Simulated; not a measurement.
# AlN (P6_3mc): Na_Al, q = +1, part 2 of 2

One charge state (+1) of a substitutional impurity in AlN (P6_3mc), run in a cell of 72 host atoms with 1 Al taken out and 1 Na put in.

Plane-wave PAW DFT, r2SCAN; relaxation and single points of a defect supercell at fixed charge in a uniform background.

So far: The starting structure; Relaxation, r2SCAN.

### 2. Relaxation, r2SCAN (continued)

Level of this step: plane-wave PAW DFT, r2SCAN; relaxation of all atoms of a defect supercell at fixed charge in a uniform background; PAW set soft_1.

Relaxation path:

```csv
step,energy less that of the first step (eV),largest force component (eV/Å)
1,0.0000,5.2054
2,-2.9673,2.8007
3,-4.3396,0.6525
4,-4.4220,0.1441
5,-4.4203,0.1744
6,-4.4314,0.0180
```

Relaxation step 5 was tried and not accepted.

The atoms that moved most (Å, from the sites as typed, ahead of the random displacement, the mean shift of all atoms taken out):

```csv
atom,dx,dy,dz,length
N11,-0.263,-0.146,-0.105,0.319
N43,-0.005,0.296,-0.103,0.313
N35,0.220,-0.127,-0.083,0.267
N40,0.004,-0.004,0.251,0.251
Al9,-0.023,-0.015,-0.083,0.088
Al41,0.002,0.031,-0.079,0.085
Na34,-0.028,0.012,-0.074,0.080
Al10,-0.056,0.029,0.032,0.071
```

The largest force component ends at 0.0180 eV/Å, within the tolerance of 0.02 eV/Å. The energy fell by 4.43 eV, counted from the randomly displaced start.

Neighbours of Na34 at the end:

```csv
atom,distance (Å)
N35,2.162
N11,2.167
N43,2.167
N40,2.225
N36,2.968
Al9,3.081
Al41,3.084
Al33,3.084
Al42,3.136
Al10,3.136
```

### 3. Levels and charges at this geometry

The relaxed structure is kept and the sampling changed to a 2×2×2 shifted mesh. This run also reports how far each state near the gap is spread, and the spin density at the nuclei.

The sampling is now a 2×2×2 shifted mesh.

File qp1_M3.point/input.yaml:

```yaml
crystal:
  checkpoint: "../qp1_M3.relax.run"
  host: checkpoint
total_charge: 1
basis:
  ecutwfc: 500
  xc_grid: 2
hamiltonian:
  xc: r2scan
  pseudopotentials: { kind: paw, paw: { folder: soft_1 } }
kpoints:
  mp_grid: { grid: [2, 2, 2], shift: [0.5, 0.5, 0.5] }
magnetization:
  spin_polarized: true
  initial_magnetization: 3
  spin_locking: { lock_magnetization: hard }
scf:
  occupations: { method: fermi_dirac, width: 0.01 }
  max_iter: 60
output:
  forces: true
  eigenvalues: true
  charged_corrections:
    epsilon: [4.49, 4.49, 4.72]
    static_epsilon: [8.15, 8.15, 9.65]
    defect_position: [0.444444, 0.555556, 0.499602]
  eigenstates: { localisation: true }
  populations: true
  efg: {}
  band_densities: [{ bands: [v1, v1] }, { bands: [c1, c1] }]
  write_density: true
  write_potential: true
  volumetric_format: npy
checkpoint:
  read: "../qp1_M3.relax.run"
  write: "../qp1_M3.point.run"
  compress: false
  write_wavefunctions: false
  write_every: 100000
```

On the command line:

```sh
dft run input.yaml --threads 4 --pin off --max-ram 15073MiB --backend cpu --events-out ev --progress --plain --runs-dir out
```

Numbers of over 12 decimals in the logs are rounded to 6 here.

What it wrote:

```text
[...]
crystal.checkpoint: the structure is that of <dir>, a `relax` run, at its step 6: its result, under r2scan at a charge of 1 e; 72 atoms read, 0 with a starting moment; crystal.structure_sha256 for this input is
[...]
Crystal: 72 atoms, lattice volume = 748.907 Å³
Basis set: ecut = 500 eV, 18913 PW (Γ), exchange–correlation on 144×144×150 points (8 copies of the dense FFT grid, shifted against one another)
Bands: 220, of which v1, the nominal top of the filled ones, is band 147 counted from 1 (146 counted from 0)
Symmetry: 1 space group operations
[...]
k-points: 4 of 8 (time reversal used)
[...]
Stability of the state it starts from, as read at its close in the collinear treatment: not read, because the mixer in use, unlike msr1, does not test its closes by its own steps (another_mixer); its run was given moments
Starting moments: Σ|m| = 3 μB on 72 of 72 sites; this step starts from the density that it was given
[...]
SCF iter  13: F=-34373.619667 eV  HF=-34373.619667 eV  |F-HF|=7.01e-9  |Δ(HF+E_count)|=   3.32e-8  Δρ=1.17e-6 (↑9.08e-7 ↓1.17e-6)  dr2=1.91e-8  dr2_τ=3.62e-10  dr2_m=1.46e-9  M=3.000 μB ∫|m|=3.346 μB  ethr=3.41e-11  ⟨swp⟩=13.8  Hψ=10787  notcnv=0
SCF 1 converged in 13 iterations: F = -34373.619667 eV  dr2 = 1.91e-8
[...]
this state was not tested for a lower state beside it, because the mixer in use, unlike msr1, does not test its closes by its own steps (another_mixer; see scf.mixing.algorithm and scf.lower_state_search)
SCF converged after 13 iterations
Magnetization: 3.0000 μB (148.0000 up, 145.0000 down)
Absolute magnetization: 3.3517 μB (∫|ρ↑−ρ↓|, with the PAW one-centre terms)
[...]
Per-site moments (μB) at R_I (Å): [(6.80313484139245e-6, 0.776513), (-0.000761838, 0.769440), (0.00425567, 0.772300), [... 69 left out ...]
Free energy (F): -34373.619667 eV
[...]
Internal energy: -34373.619667 eV  (E = F + TS)
E sigma→0 (E₀):  -34373.619667 eV
Fermi energy:    7.172245 (↑ 9.507759, ↓ 7.172245) eV
[...]
--- Forces (eV/Å), atoms counted from 1 ---
  atom   1  Al    -0.00097965    -0.00853665    -0.02222149
  atom   2  Al     0.07193626     0.14452306    -0.01443214
  [... 8 atoms left out ...]
  atom  11  N      0.03210417    -0.02725198     0.05472949
  [... 1 atom left out ...]
  atom  13  Al    -0.07182364    -0.06804296     0.00113152
  [... 19 atoms left out ...]
  atom  33  Al     0.01563135    -0.00786048    -0.09250636
  atom  34  Na    -0.01000976     0.00368735    -0.01106684
  atom  35  N      0.09460100    -0.05294674     0.02554211
  atom  36  N     -0.01136793     0.02419401    -0.01800783
  atom  37  Al     0.13510992    -0.07337715    -0.01142162
  [... 2 atoms left out ...]
  atom  40  N     -0.02986796     0.03997709     0.10364879
  [... 2 atoms left out ...]
  atom  43  N      0.03185584    -0.01207278     0.03588611
  [... 1 atom left out ...]
  atom  45  Al     0.02102304     0.09156913    -0.03961980
  [... 27 atoms left out ...]
  max |Σ_I F_I| component: 2.62e-2 eV/Å
--- PAW observables at the nuclei: V_zz in 10²¹ V/m², potentials from the cell's mean, atoms counted from 1 ---
  [... 20 lines on atoms farther from the defect left out ...]
  atom  11  N  V_zz =    +8.409090   η = 0.0216   by run symmetry: allowed
            electrostatic potential = -515.860540 V   contact ρ = 1413.383649 e/Å³   contact ρ_s (e/Å³): all electrons +0.615647, valence +1.334056
  [... 2 lines on atoms farther from the defect left out ...]
  atom  13  Al V_zz =    +0.917150   η = 0.3433   by run symmetry: allowed
[...]
atom  33  Al V_zz =    +0.990438   η = 0.2170   by run symmetry: allowed
[...]
atom  34  Na V_zz =    -0.164518   η = 0.2547   by run symmetry: allowed
[...]
atom  35  N  V_zz =    +6.763110   η = 0.0274   by run symmetry: allowed
[...]
atom  36  N  V_zz =    +0.387158   η = 0.1280   by run symmetry: allowed
[...]
atom  37  Al V_zz =    +0.924055   η = 0.4483   by run symmetry: allowed
[...]
atom  40  N  V_zz =    +6.627626   η = 0.0078   by run symmetry: allowed
[...]
atom  43  N  V_zz =    +8.252216   η = 0.0221   by run symmetry: allowed
[...]
atom  45  Al V_zz =    +0.875581   η = 0.3526   by run symmetry: allowed
[...]
F Makov-Payne    = n/a  (the rows are of the electrons' constant alone; dft place-levels tells what screens the charge)
[...]
--- Band table (eV; the first three rows and the last of 8) ---
[...]
[... further k-points left out ...]
--- Löwdin populations: 72 sites ---
  site symbol       q [e]    m [muB]
     0     Al      1.8510    -0.0007
     1     Al      1.8695    -0.0190
  [... 8 atoms left out ...]
    10      N      5.8455     0.7197
  [... 1 atom left out ...]
    12     Al      1.8692    -0.0177
  [... 19 atoms left out ...]
    32     Al      1.8682    -0.0149
    33     Na      8.1963    -0.0133
    34      N      5.9017     0.6049
    35      N      6.0527     0.0318
    36     Al      1.8670    -0.0181
  [... 2 atoms left out ...]
    39      N      5.9044     0.5709
  [... 2 atoms left out ...]
    42      N      5.8517     0.7075
  [... 1 atom left out ...]
    44     Al      1.8686    -0.0175
  [... 27 atoms left out ...]
  spilling = 0.008047 (of n_electrons = 293.000000)
--- Band densities, each state counted as filled ---
  window                                       electrons  max residual (eV)  cut levels
  bands: [v1, v1]                    1.000000 + 1.000000             1.9e-4           0
  bands: [c1, c1]                    1.000000 + 1.000000             2.1e-4           0
```

The job ended after 3.9 min (4 threads of Arm Neoverse V1, shared host; peak memory 4.6 GiB; 15 min of CPU time).

The column dr2 measures how far the density is from self-consistency, as an energy; F and HF (Harris–Foulkes) agree once it is small.

Under r2SCAN at a 2×2×2 shifted mesh the largest force component on this structure is 0.14 eV/Å, so it isn't at rest in these settings.

States next to the filling edge at the first k-point, on the run's own zero (eigenstates.tsv). The participation number counts the atoms that a state is spread over, of 72; bands count from 0.

```csv
spin,band,energy (eV),occupation,participation,largest share on,share
down,139,6.315,1.00,40.8,N51,0.05
down,140,6.437,1.00,40.0,N4,0.05
down,141,6.444,1.00,43.6,N23,0.04
down,142,6.514,1.00,40.4,N28,0.05
down,143,6.585,1.00,40.1,N20,0.05
down,144,6.939,1.00,12.9,N35,0.17
down,145,7.406,0.00,8.9,N11,0.18
down,146,7.799,0.00,8.2,N40,0.21
down,147,7.913,0.00,6.5,N11,0.24
down,148,12.856,0.00,62.0,Al18,0.04
down,149,12.931,0.00,62.5,Al53,0.03
up,142,6.252,1.00,40.4,N20,0.05
up,143,6.279,1.00,40.8,N35,0.05
up,144,6.436,1.00,42.1,N31,0.04
up,145,6.467,1.00,37.1,N15,0.05
up,146,6.487,1.00,36.9,N28,0.05
up,147,6.593,1.00,44.4,N24,0.04
up,148,12.825,0.00,63.0,Al18,0.04
up,149,12.878,0.00,61.9,N19,0.03
up,150,12.993,0.00,64.7,N72,0.03
up,151,13.091,0.00,62.1,Al5,0.03
up,152,13.201,0.00,61.9,Al61,0.04
```

Under r2SCAN at the first k-point of a 2×2×2 shifted mesh, the highest filled state is spin down, spread over 13 of 72 atoms, and the lowest empty one, 0.47 eV above it, is spin down, spread over 9 of 72 atoms.

Valence electrons by atom (Löwdin), nearest atoms first, with the excess over far atoms of the same element, which can also hold differences between inequivalent host sites (the log counts sites from 0):

```csv
atom,distance from the centre (Å),electrons,excess
Na34,0.09,8.196,-
N40,2.14,5.904,-0.154
N35,2.16,5.902,-0.156
N43,2.20,5.852,-0.206
N11,2.21,5.845,-0.213
N36,3.05,6.053,-0.005
Al37,3.11,1.867,0.015
Al45,3.12,1.869,0.017
```

The largest moments in the atoms' spheres: N11 0.48, N43 0.47, N35 0.41, N40 0.38, N59 0.08, N27 0.08 μB.

Isotropic hyperfine couplings from the contact spin densities (Fermi contact term with core polarisation, no dipolar part), the largest:

```csv
atom,isotope,distance from the centre (Å),contact spin density (e/Å³),A (MHz)
N11,14N,2.21,0.616,9.8
N43,14N,2.20,0.606,9.7
Al10,27Al,3.17,-0.156,-9.0
Al42,27Al,3.16,-0.154,-8.9
N35,14N,2.16,0.538,8.6
Al9,27Al,3.16,-0.140,-8.0
Al2,27Al,3.17,-0.139,-8.0
Al41,27Al,3.16,-0.138,-8.0
Al66,27Al,3.16,-0.137,-7.9
N40,14N,2.14,0.491,7.8
```

Spin density in the ac plane at fractional y = 0.556, through the centre, with atoms of Al and N and Na within 0.45 Å of it.

Ten even steps from '0' (-0.09 × 1e-1 e/Å³) to '9' (6.62 × 1e-1 e/Å³), each cell a mean:
```
00000000000000000000000000
00000000000000000000000000
00000000000000000000000000
00000000000000000000000000
00000000001220000000000000
00000000002861000000000000
00000000001640000000000000
00000000002971000000000000
00000000001331000000000000
00000000000000000000000000
00000000000000000000000000
00000000000000000000000000
00000000000000000000000000
00000000000000000000000000
00000000000000000000000000
00000000000000000000000000
00000000000000000000000000
00000000000000000000000000
00000000000000000000000000
00000000000000000000000000
00000000000000000000000000
00000000000000000000000000
00000000000000000000000000
00000000000000000000000000
```
Columns run along a (9.3 Å), rows up along c (10.0 Å). Atoms in or near the plane, at fractional coordinates: Al at (0.11, 0.50), N at (0.11, 0.19), Al at (0.11, 0.00), N at (0.11, 0.69), Na at (0.44, 0.49), N at (0.44, 0.19), Al at (0.44, 0.00), N at (0.44, 0.71), Al at (0.78, 0.50), N at (0.78, 0.19), Al at (0.78, 0.00), N at (0.78, 0.69).

Valence density in the ac plane at fractional y = 0.556, through the centre, with atoms of Al and N and Na within 0.45 Å of it. It is the smooth field of the valence electrons, not physical close to the nuclei.

Values in e/Å³, 13 rows by 16 columns, each cell a mean:
```
 0  0  0  0  0  0  0  0  0  0  0  0  0  0  0  0
 0  0  0  0  0  0  0  0  0  0  0  0  0  0  0  0
 0  0  0  0  0  0  1  1  0  0  0  0  0  0  0  0
 1  2  2  1  0  0  2  3  1  0  0  1  3  2  0  0
 1  2  2  0  0  0  1  1  0  0  0  1  2  1  0  0
 0  0  0  0  0  0  1  1  0  0  0  0  0  0  0  0
 0  0  0  0  0  0  7 14  1  0  0  0  0  0  0  0
 0  0  0  0  0  0  1  1  0  0  0  0  0  0  0  0
 0  0  0  0  0  0  0  0  0  0  0  0  0  0  0  0
 0  1  1  0  0  0  1  1  1  0  0  1  1  1  0  0
 1  3  3  1  0  0  2  3  1  0  0  1  3  2  0  0
 0  1  1  0  0  0  1  1  0  0  0  0  1  1  0  0
 0  0  0  0  0  0  0  0  0  0  0  0  0  0  0  0
```
Columns run along a (9.3 Å), rows up along c (10.0 Å). Atoms in or near the plane, at fractional coordinates: Al at (0.11, 0.50), N at (0.11, 0.19), Al at (0.11, 0.00), N at (0.11, 0.69), Na at (0.44, 0.49), N at (0.44, 0.19), Al at (0.44, 0.00), N at (0.44, 0.71), Al at (0.78, 0.50), N at (0.78, 0.19), Al at (0.78, 0.00), N at (0.78, 0.69).

Electrostatic potential energy in the ac plane at fractional y = 0.556, through the centre, with atoms of Al and N and Na within 0.45 Å of it. With pseudopotentials it is smooth inside the atoms' cores, unlike the true potential.

Ten even steps from '0' (-40 eV) to '9' (11 eV), each cell a mean:
```
77997799977986899868986899
97667899987667999986668999
99889999999889999998889999
99999999999999999999999999
99999988899899988899999888
89778977886237877898789877
86114888883005888873027878
95003899995127999971017999
98547999999889999996469999
98778999999999999998778999
86776899997458999976777899
77997799981005999868996899
77886799981005999877986899
97667999997458999986668999
99889999999999999999899999
99999999999999999999999999
99999988999999988999999888
89879987898679877898789877
86214887884016887883037878
95003898983005998971017999
98447999997458999996359999
98778999998778999998789999
86776899986776899976767999
77997799977997799868996899
```
Columns run along a (9.3 Å; values clipped at the 3rd and 97th percentile), rows up along c (10.0 Å). Atoms in or near the plane, at fractional coordinates: Al at (0.11, 0.50), N at (0.11, 0.19), Al at (0.11, 0.00), N at (0.11, 0.69), Na at (0.44, 0.49), N at (0.44, 0.19), Al at (0.44, 0.00), N at (0.44, 0.71), Al at (0.78, 0.50), N at (0.78, 0.19), Al at (0.78, 0.00), N at (0.78, 0.69).

From the caveats of place-levels on the r2SCAN run of this state at a 2×2×2 shifted mesh, each cut to its opening words:

- charge +1 (3 μB): its alignment with the host at atomic sites is doubtful: the mean over the far sites moves by -0.0660 eV from their farther parts to their nearer, more than [...]
- charge +1 (3 μB): its displacements don't fall off away from the defect: farther atoms stand 0.015 Å off the host's places
- charge +1 (3 μB): flagged: stability check not made

### 4. Summary of results

```yaml
charge: +1
total_moment: 3.00 μB, locked in the input
energy_gained_in_the_first_finished_relaxation_of_this_state_as_set_up: 4.43 eV, from the randomly displaced start
largest_displacement_from_the_ideal_sites: 0.32 Å
neighbours_of_na34: N 2.16, N 2.17, N 2.17, N 2.23, N 2.97, Al 3.08, Al 3.08, Al 3.08, Al 3.14, Al 3.14 Å
correction_by_place_levels_image_charge_and_alignment_r2scan: 0.16 eV
move_of_na34_off_its_site: 0.08 Å
highest_filled_state_at_the_first_k_point: spin down, spread over 13 of 72 atoms
lowest_empty_state_at_the_first_k_point: 0.47 eV above it, spin down, spread over 9 of 72 atoms
largest_moment_in_an_atom_s_sphere: 0.48 μB on N11; 1 other comes within a tenth of that
largest_contact_hyperfine_coupling: 9.8 MHz (14N, N11)
```

**Reading.** At charge +1 the cell relaxes by 4.43 eV from its start (a figure that depends in part on that start) in its first finished relaxation; after the last one (r2SCAN) atoms stand up to 0.32 Å from the ideal sites; at the first k-point the highest filled state is spread over 13 of 72 atoms and the lowest empty one lies 0.47 eV above it. place-levels (r2SCAN) holds charge +1 at 3 μB (lowest) and 1 μB (0.08 eV over the lowest), and puts (+1/0) at 0.30 eV above the valence top, with a gap of 4.88 eV. The energy fell by 4.431 eV from the randomly displaced start; against the sites as typed, N11 ends farthest off, by 0.32 Å, once the mean shift is taken out. Against a neutral run at the same places, place-levels reads the difference in charge as narrow (1.40 Å where it is widest against the cell, wide from 1.72 Å); the carrier so read can be that of either run. Keep in mind: r2SCAN makes the gap too small and tends to spread out bound carriers; force components of up to 0.14 eV/Å remain in a run at the final settings.

[Logs are printed without paths, hosts, clocks, repeated set-up lines and the standing remarks that a program may print on its own settings, such as how far it seeks lower states.]

[Hosts, paths, dates, database ids (printed as entryN), source tags and the programs' standing remarks are cut or masked in the printed files.]

[A defect's name tells the site on which it was built; relaxed atoms can leave that site.]

[For some hosts the program warned that the k-mesh of the response run may be too coarse for force constants and the static dielectric constant; such warnings are not shown here.]
